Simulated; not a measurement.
# The vacancy V_H (site 2) in MgH2 (Pbcn) at charge +1

Aim: the structure, spin and electronic states of V_H (site 2) in MgH2 (Pbcn) with charge +1. The model is a cell of 72 host atoms with 1 H taken out.

Main program and level: unnamed code; plane-wave PAW DFT, LDA; relaxation and single points of a defect supercell at fixed charge in a uniform background.

### 1. Set-up

The cell holds 71 atoms: 24 Mg and 47 H. Cell: a = 10.328 Å, b = 6.932 Å, c = 9.686 Å, α = 90.0°, β = 90.0°, γ = 98.5°. It derives from MgH2 (space group Pbcn). Nearest the centre at fractional (0.458, 0.647, 0.289): Mg11 at 1.88 Å, Mg8 at 1.92 Å, Mg2 at 1.97 Å, H14 at 2.45 Å, H26 at 2.63 Å, H23 at 2.67 Å, H58 at 2.67 Å, H17 at 2.68 Å. The cell carries charge +1.

As a file:

```xyz
71
Lattice="8.8408 5.3395 0.0000 -4.4204 5.3395 0.0000 0.0000 0.0000 9.6859" Properties=species:S:1:pos:R:3 pbc="T T T"
Mg   -2.2102    4.4362    3.6322
Mg    2.2102    4.4362    3.6322
Mg    6.6306    4.4362    3.6322
Mg    0.0000    3.5730    1.2107
Mg    4.4204    3.5730    1.2107
Mg    4.4204    8.9125    1.2107
Mg   -2.2102    6.2428    1.2107
Mg    2.2102    6.2428    1.2107
Mg    6.6306    6.2428    1.2107
Mg    0.0000    1.7664    3.6322
Mg    0.0000    7.1059    3.6322
Mg    4.4204    7.1059    3.6322
H    -1.1920    4.7749    2.0392
H     3.2284    4.7749    2.0392
H     7.6488    4.7749    2.0392
H     1.0182    3.2343    2.8038
H     1.0182    8.5738    2.8038
H     5.4386    8.5738    2.8038
H    -1.0182    3.2343    4.4607
H     3.4022    3.2343    4.4607
H     3.4022    8.5738    4.4607
H    -3.2284    4.7749    0.3823
H     1.1920    4.7749    0.3823
H     5.6124    4.7749    0.3823
H    -1.1920    5.9040    4.4607
H     3.2284    5.9040    4.4607
H     7.6488    5.9040    4.4607
H     1.0182    2.1052    0.3823
H     1.0182    7.4446    0.3823
H     5.4386    7.4446    0.3823
H    -1.0182    2.1052    2.0392
H     3.4022    2.1052    2.0392
H     3.4022    7.4446    2.0392
H    -3.2284    5.9040    2.8038
H     5.6124    5.9040    2.8038
Mg   -2.2102    4.4362    8.4752
Mg    2.2102    4.4362    8.4752
Mg    6.6306    4.4362    8.4752
Mg    0.0000    3.5730    6.0537
Mg    4.4204    3.5730    6.0537
Mg    4.4204    8.9125    6.0537
Mg   -2.2102    6.2428    6.0537
Mg    2.2102    6.2428    6.0537
Mg    6.6306    6.2428    6.0537
Mg    0.0000    1.7664    8.4752
Mg    0.0000    7.1059    8.4752
Mg    4.4204    7.1059    8.4752
H    -1.1920    4.7749    6.8821
H     3.2284    4.7749    6.8821
H     7.6488    4.7749    6.8821
H     1.0182    3.2343    7.6468
H     1.0182    8.5738    7.6468
H     5.4386    8.5738    7.6468
H    -1.0182    3.2343    9.3036
H     3.4022    3.2343    9.3036
H     3.4022    8.5738    9.3036
H    -3.2284    4.7749    5.2253
H     1.1920    4.7749    5.2253
H     5.6124    4.7749    5.2253
H    -1.1920    5.9040    9.3036
H     3.2284    5.9040    9.3036
H     7.6488    5.9040    9.3036
H     1.0182    2.1052    5.2253
H     1.0182    7.4446    5.2253
H     5.4386    7.4446    5.2253
H    -1.0182    2.1052    6.8821
H     3.4022    2.1052    6.8821
H     3.4022    7.4446    6.8821
H    -3.2284    5.9040    7.6468
H     1.1920    5.9040    7.6468
H     5.6124    5.9040    7.6468
```

The host's dielectric constants go in as inputs: (4.33, 4.44, 4.44) for the electrons alone, (11.73, 11.23, 11.76) with the ions, computed on the host (DFPT, LDA).

The cell's shortest repeat is 6.9 Å.

### 2. Relaxation, LDA

Each atom starts 0.03 Å or so off its site in a random direction. Forces are taken at the zone centre alone. The cell holds 1 electron fewer than the neutral one, with a uniform background that keeps it neutral on the whole.

File qp1.relax/input.yaml:

```yaml
crystal:
  lattice:
    - [8.84084502, 5.33945801, 0.0]
    - [-4.42042251, 5.33945801, 0.0]
    - [0.0, 0.0, 4.84296315]
  atoms:
    - { symbol: Mg, position: [0.11027502, 0.72055005, 0.75] }
    - { symbol: Mg, position: [0.44360836, 0.38721671, 0.75] }
    - { symbol: Mg, position: [0.77694169, 0.05388338, 0.75] }
    - { symbol: Mg, position: [0.22305831, 0.44611662, 0.25] }
    - { symbol: Mg, position: [0.55639164, 0.11278329, 0.25] }
    - { symbol: Mg, position: [0.88972498, 0.77944995, 0.25] }
    - { symbol: Mg, position: [0.22305831, 0.94611662, 0.25] }
    - { symbol: Mg, position: [0.55639164, 0.61278329, 0.25] }
    - { symbol: Mg, position: [0.88972498, 0.27944995, 0.25] }
    - { symbol: Mg, position: [0.11027502, 0.22055005, 0.75] }
    - { symbol: Mg, position: [0.44360836, 0.88721671, 0.75] }
    - { symbol: Mg, position: [0.77694169, 0.55388338, 0.75] }
    - { symbol: H, position: [0.20820203, 0.68606178, 0.42105885] }
    - { symbol: H, position: [0.54153536, 0.35272845, 0.42105885] }
    - { symbol: H, position: [0.8748687, 0.01939511, 0.42105885] }
    - { symbol: H, position: [0.27869282, 0.32704336, 0.57894115] }
    - { symbol: H, position: [0.61202616, 0.99371003, 0.57894115] }
    - { symbol: H, position: [0.94535949, 0.6603767, 0.57894115] }
    - { symbol: H, position: [0.1251313, 0.48060489, 0.92105885] }
    - { symbol: H, position: [0.45846464, 0.14727155, 0.92105885] }
    - { symbol: H, position: [0.79179797, 0.81393822, 0.92105885] }
    - { symbol: H, position: [0.05464051, 0.8396233, 0.07894115] }
    - { symbol: H, position: [0.38797384, 0.50628997, 0.07894115] }
    - { symbol: H, position: [0.72130718, 0.17295664, 0.07894115] }
    - { symbol: H, position: [0.27869282, 0.82704336, 0.92105885] }
    - { symbol: H, position: [0.61202616, 0.49371003, 0.92105885] }
    - { symbol: H, position: [0.94535949, 0.1603767, 0.92105885] }
    - { symbol: H, position: [0.20820203, 0.18606178, 0.07894115] }
    - { symbol: H, position: [0.54153536, 0.85272845, 0.07894115] }
    - { symbol: H, position: [0.8748687, 0.51939511, 0.07894115] }
    - { symbol: H, position: [0.05464051, 0.3396233, 0.42105885] }
    - { symbol: H, position: [0.38797384, 0.00628997, 0.42105885] }
    - { symbol: H, position: [0.72130718, 0.67295664, 0.42105885] }
    - { symbol: H, position: [0.1251313, 0.98060489, 0.57894115] }
    - { symbol: H, position: [0.45846464, 0.64727155, 0.57894115] }
    - { symbol: H, position: [0.79179797, 0.31393822, 0.57894115] }
  supercell: [1, 1, 2]
  defects: [{ vacancy: 34 }]
total_charge: 1
basis:
  ecutwfc: 420
  xc_grid: 2
hamiltonian:
  xc: lda
kpoints:
  mp_grid: { grid: [1, 1, 1] }
scf:
  occupations: { method: fixed }
  max_iter: 100
output:
  forces: true
  charged_corrections:
    epsilon: [4.33, 4.44, 4.44]
    static_epsilon: [11.73, 11.23, 11.76]
relax:
  f_tol: 0.02
  max_steps: 80
  random_displacement: { amplitude: 0.03, seed: 6391 }
checkpoint:
  write: "../qp1.relax.run"
  compress: false
  write_wavefunctions: true
  write_every: 100000
```

Run with:

```
$ dft run input.yaml --threads 4 --pin off --max-ram 6594MiB --backend cpu --events-out ev --progress --plain --runs-dir out
```

Numbers of over 12 decimals in the logs are rounded to 6 here.

The program printed:

```text
[... repeated set-up lines and file paths are left out, and long positions are rounded to six places ...]
Engine: dft, aarch64-unknown-linux-gnu
Pseudopotentials: kind: paw
Pseudopotential: Mg, paw, valence charge 10, recommended cutoff 420 eV (normal), Mg.paw
Pseudopotential: H, paw, valence charge 1, recommended cutoff 420 eV (normal), H.paw
Functional definition: SPW92
  exchange = slater_x
  correlation = pw_c
Crystal: 71 atoms, lattice volume = 685.841 Å³
Basis set: ecut = 420 eV, 13415 PW (Γ), exchange–correlation on 144×96×144 points (8 copies of the dense FFT grid, shifted against one another)
Bands: 214, of which v1, the nominal top of the filled ones, is band 143 counted from 1 (142 counted from 0)
Symmetry: 1 space group operations
k-points: 1
Non-local potential: Mg, projectors of the file, l = 0: 3, l = 1: 2, l = 2: 1
Non-local potential: H, projectors of the file, l = 0: 2, l = 1: 1
PAW form: soft (Blöchl's): semilocal exchange-correlation on the pseudo side does not see the compensation charge
PAW frozen core: Mg, regenerated for the run's functional, and the local potential with it (the file was generated under x = pbe(κ = 0.804, μ = 0.219515), c = pbe(β = 0.066725))
PAW one-centre angular grid: Mg, 110 points (default); XC on 64 Gauss nodes
PAW one-centre angular grid: H, 110 points (default); XC on 64 Gauss nodes
Initial density: superposition of atomic densities (neutral atoms scaled as one to the charged cell's electrons: chi_scale 0, normalization atom), corrected by the library's trained network
Initial wavefunctions: pseudopotential atomic-orbital guess
Functional: x = slater, c = lda
SCF iter   1: F=—  HF=-46393.027545 eV  |F-HF|=—  |Δ(HF+E_count)|=         —  Δρ=1.46e-2  dr2=1.65e0  ethr=1.77e-3  ⟨swp⟩=4.0  Hψ=614  notcnv=0  defer=69
preconditioner: auto → Resta (q_TF=auto, 2.358 Å⁻¹)  ε∞=2.6  [insulator: Δε(μ)=1.805 eV  Ē_g=10.781 eV  n_scr=156 (ndim 8)  ℏωp=13.7 eV  f_vac=0.000  ε∞_Penn≈2.6]
SCF iter   2: F=—  HF=-46392.514330 eV  |F-HF|=—  |Δ(HF+E_count)|=   5.13e-1  Δρ=7.00e-3  dr2=3.90e-1  ethr=5.77e-4  ⟨swp⟩=2.0  Hψ=224  notcnv=0  defer=69
SCF iter   3: F=—  HF=-46392.358109 eV  |F-HF|=—  |Δ(HF+E_count)|=   1.56e-1  Δρ=8.52e-4  dr2=6.32e-3  ethr=1.36e-4  ⟨swp⟩=3.0  Hψ=197  notcnv=0  defer=69
SCF iter   4: F=—  HF=-46392.357892 eV  |F-HF|=—  |Δ(HF+E_count)|=   2.17e-4  Δρ=2.01e-4  dr2=4.45e-4  ethr=2.21e-6  ⟨swp⟩=2.0  Hψ=335  notcnv=0  defer=69
SCF iter   5: F=—  HF=-46392.357869 eV  |F-HF|=—  |Δ(HF+E_count)|=   2.24e-5  Δρ=3.53e-5  dr2=1.31e-5  ethr=1.56e-7  ⟨swp⟩=2.0  Hψ=266  notcnv=0  defer=69
SCF iter   6: F=-46392.357870 eV  HF=-46392.357870 eV  |F-HF|=1.73e-7  |Δ(HF+E_count)|=   1.06e-6  Δρ=8.02e-6  dr2=4.71e-7  ethr=3.50e-9  ⟨swp⟩=4.0  Hψ=544  notcnv=0
SCF 1 converged in 6 iterations: F = -46392.357870 eV  dr2 = 4.71e-7
  greatest PAW one-centre occupation: 1.000 electrons in one spin orbital (limit 2), on the Mg atom at site 1 (counted from 0), in its partial waves of l = 1
relax step   1: F+E_penalty+E_count = -46392.35787015 eV  Δ(F+E_penalty+E_count) = +0.000e0 eV  max|allowed force component| = 1.182e0 eV/Å  Δτ_max = 0.0000 Å  (6 SCF iters, dr2 threshold 1.00e-5 eV, accepted)
[... the SCF cycles and remarks between the steps are left out from here to the last step ...]
relax step   2: F+E_penalty+E_count = -46393.07223763 eV  Δ(F+E_penalty+E_count) = -7.144e-1 eV  max|allowed force component| = 2.012e-1 eV/Å  Δτ_max = 0.1947 Å  (4 SCF iters, dr2 threshold 8.73e-5 eV, accepted)
relax step   3: F+E_penalty+E_count = -46393.19126562 eV  Δ(F+E_penalty+E_count) = -1.190e-1 eV  max|allowed force component| = 9.559e-2 eV/Å  Δτ_max = 0.2000 Å  (6 SCF iters, dr2 threshold 2.53e-6 eV, accepted)
relax step   4: F+E_penalty+E_count = -46393.21523018 eV  Δ(F+E_penalty+E_count) = -2.396e-2 eV  max|allowed force component| = 2.367e-2 eV/Å  Δτ_max = 0.0572 Å  (5 SCF iters, dr2 threshold 5.71e-7 eV, accepted)
SCF iter   1: F=—  HF=-46393.218324 eV  |F-HF|=—  |Δ(HF+E_count)|=         —  Δρ=9.49e-4  dr2=4.95e-3  ethr=1.67e-5  ⟨swp⟩=5.0  Hψ=349  notcnv=0  defer=69
SCF iter   2: F=—  HF=-46393.217340 eV  |F-HF|=—  |Δ(HF+E_count)|=   9.84e-4  Δρ=5.09e-4  dr2=1.48e-3  ethr=1.73e-6  ⟨swp⟩=1.0  Hψ=222  notcnv=0  defer=69
SCF iter   3: F=—  HF=-46393.216946 eV  |F-HF|=—  |Δ(HF+E_count)|=   3.94e-4  Δρ=2.78e-5  dr2=4.67e-6  ethr=5.16e-7  ⟨swp⟩=2.0  Hψ=195  notcnv=0  defer=68
SCF iter   4: F=—  HF=-46393.217169 eV  |F-HF|=—  |Δ(HF+E_count)|=   2.22e-4  Δρ=7.78e-6  dr2=3.92e-7  ethr=1.63e-9  ⟨swp⟩=2.0  Hψ=204  notcnv=0  defer=66
SCF iter   5: F=-46393.217169 eV  HF=-46393.217169 eV  |F-HF|=1.11e-9  |Δ(HF+E_count)|=   8.45e-8  Δρ=9.61e-7  dr2=8.61e-9  ethr=3.50e-11  ⟨swp⟩=4.0  Hψ=647  notcnv=0
SCF 5 converged in 5 iterations: F = -46393.217169 eV  dr2 = 8.61e-9
relax step   5: F+E_penalty+E_count = -46393.21716905 eV  Δ(F+E_penalty+E_count) = -1.939e-3 eV  max|allowed force component| = 1.009e-2 eV/Å  Δτ_max = 0.0177 Å  (5 SCF iters, accepted)
NSCF: frozen V_eff on 1 k-points
the band table was solved once a step of the walk had ended and its energy, with any forces and stress, was formed, with the checks that follow a solve (1027 applications of the Hamiltonian). They found nothing against the state; [...]
SCF converged after 5 iterations
Free energy (F): -46393.217169 eV
Harris-Foulkes:  -46393.217169 eV  (|F-HF|=1.11e-9)
Internal energy: -46393.217169 eV  (E = F + TS)
E sigma→0 (E₀):  -46393.217169 eV
Fermi energy:    2.406260 eV
--- Per-component energies (eV) ---
  E_band       = -8871.843771
  E_kinetic    = 2466.182815
  E_local      = -40658.369919  (includes V_loc(G=0)·N_el)
  E_nonlocal   = 2367.983484
  E_hartree    = 14550.719547
  E_xc         = -1109.484333
  E_vxc        = -1444.928477  (∫ρ·V_xc dr)
  E_paw        = -6525.769052  (= ΣΔE_a)
  E_vpaw       = -704.095489  (= ΣTr[D̂ρ^β])
  E_aug_tail   = -0.056383  (compensation charges beyond the density's cutoff)
  E_ewald      = -17488.034833
  E_core_change = 3.611504  (= ΣΔE_core)
  E_smearing   = -0.000000  (= −TS)
  E_closure    = -0.000000  (closes the sum)
  E_deformation_potential = 10.652453  (in the stress; not in F)
  Σ components = -46393.217169   (vs F -46393.217169, Δ=0.00e0)
--- Forces (eV/Å), atoms counted from 1 ---
  atom   1  Mg    -0.00142246     0.00143555    -0.00085251
  atom   2  Mg     0.00560429     0.00279607    -0.00061659
  [... 5 atoms left out ...]
  atom   8  Mg    -0.00396177    -0.00262957    -0.00135267
  [... 2 atoms left out ...]
  atom  11  Mg     0.00483493     0.00205533     0.00049042
  [... 1 atom left out ...]
  atom  13  H     -0.00168163     0.00092774    -0.00354494
  atom  14  H     -0.00258609     0.00083944     0.00347354
  [... 1 atom left out ...]
  atom  16  H     -0.00314091    -0.00592217    -0.00522338
  atom  17  H     -0.00139159     0.00689659    -0.00639636
  [... 5 atoms left out ...]
  atom  23  H      0.00272212    -0.00264381     0.00025850
  [... 2 atoms left out ...]
  atom  26  H      0.00256740    -0.00632510     0.00382719
  [... 31 atoms left out ...]
  atom  58  H      0.00435828     0.00682017     0.00318307
  [... 13 atoms left out ...]
  max |Σ_I F_I| component: 1.94e-5 eV/Å
--- Charged-cell corrections in eV (Makov–Payne, q = +1.000 e, ε = [11.730, 11.230, 11.760]) ---
  F (periodic)     = -46393.217169  (uncorrected; the corrections below are reported, never added to it)
  E_corr1          = +0.191442  (monopole, q²α_M/2ε̄L, of the cell on which ε is isotropic)
  F Makov-Payne    = -46393.025727  (F + E_corr1; no measured alignment; for a localised charge, not one spread in a band: unchecked)
  no potential alignment in this run, which stands beside a crystal: run the host's input off dft write-host-input, and read the two finished runs by dft place-levels (neither reads a slab, a wire or a sheet, whose cell leaves a vacuum)
--- Band table (eV) ---
  k-point 0: bands = ["-71.0222", "-70.9002", "-70.8766", "-70.7383", [... 206 left out ...] "13.1042", "13.1847", "13.2418", "13.4051"]
--- Relaxed structure (5 steps of the walk, 5 accepted, 0 SCFs on fresh bases) ---
  F+E_penalty+E_count = -46393.21716905 eV   max|allowed force component| = 1.009e-2 eV/Å
  atoms:
    - { symbol: Mg, position: [0.110207, 0.721428, 0.373817] }
    - { symbol: Mg, position: [0.439067, 0.365844, 0.378962] }
    [... 5 atoms left out ...]
    - { symbol: Mg, position: [0.577466, 0.603843, 0.100222] }
    [... 2 atoms left out ...]
    - { symbol: Mg, position: [0.438466, 0.912808, 0.386476] }
    [... 1 atom left out ...]
    - { symbol: H, position: [0.224118, 0.692919, 0.216916] }
    - { symbol: H, position: [0.538972, 0.365709, 0.211133] }
    [... 1 atom left out ...]
    - { symbol: H, position: [0.280337, 0.345090, 0.289607] }
    - { symbol: H, position: [0.604856, 0.975032, 0.292850] }
    [... 5 atoms left out ...]
    - { symbol: H, position: [0.395246, 0.504787, 0.037460] }
    [... 2 atoms left out ...]
    - { symbol: H, position: [0.603139, 0.515098, 0.444974] }
    [... 31 atoms left out ...]
    - { symbol: H, position: [0.385490, 0.515865, 0.527844] }
    [... 13 atoms left out ...]
```

The job ended after 9.5 s (4 threads of Arm Neoverse V2, shared host; peak memory 0.69 GiB; 34 s of CPU time).

Relaxation path:

| step | energy less that of the first step (eV) | largest force component (eV/Å) |
| --- | --- | --- |
| 1 | 0.0000 | 1.1817 |
| 2 | -0.7144 | 0.2012 |
| 3 | -0.8334 | 0.0956 |
| 4 | -0.8574 | 0.0237 |
| 5 | -0.8593 | 0.0101 |

The atoms that moved most (Å, from the sites as typed, ahead of the random displacement, the mean shift of all atoms taken out):

| atom | dx | dy | dz | length |
| --- | --- | --- | --- | --- |
| Mg8 | 0.224 | 0.064 | -0.238 | 0.333 |
| H26 | -0.175 | 0.066 | -0.149 | 0.238 |
| Mg11 | -0.160 | 0.108 | 0.113 | 0.224 |
| H61 | 0.119 | -0.083 | -0.144 | 0.205 |
| H29 | -0.088 | -0.128 | 0.103 | 0.187 |
| H13 | 0.109 | 0.121 | 0.064 | 0.175 |
| H32 | -0.102 | 0.085 | 0.103 | 0.168 |
| H20 | 0.056 | 0.082 | 0.128 | 0.162 |

The largest force component ends at 0.0101 eV/Å, within the tolerance of 0.02 eV/Å. The energy fell by 0.86 eV, counted from the randomly displaced start.

The atoms nearest to the centre after the run:

| atom | distance (Å) |
| --- | --- |
| Mg11 | 2.104 |
| Mg2 | 2.117 |
| Mg8 | 2.252 |
| H14 | 2.357 |
| H26 | 2.397 |
| H17 | 2.537 |
| H58 | 2.555 |
| H16 | 2.576 |
| H13 | 2.584 |

(Part 1 of 2 ends here.)

[Logs are printed without paths, hosts, clocks, repeated set-up lines and the standing remarks that a program may print on its own settings, such as how far it seeks lower states.]

[Hosts, paths, dates, database ids (printed as entryN), source tags and the programs' standing remarks are cut or masked in the printed files.]

[A defect's name tells the site on which it was built; relaxed atoms can leave that site.]

[For some hosts the program warned that the k-mesh of the response run may be too coarse for force constants and the static dielectric constant; such warnings are not shown here.]
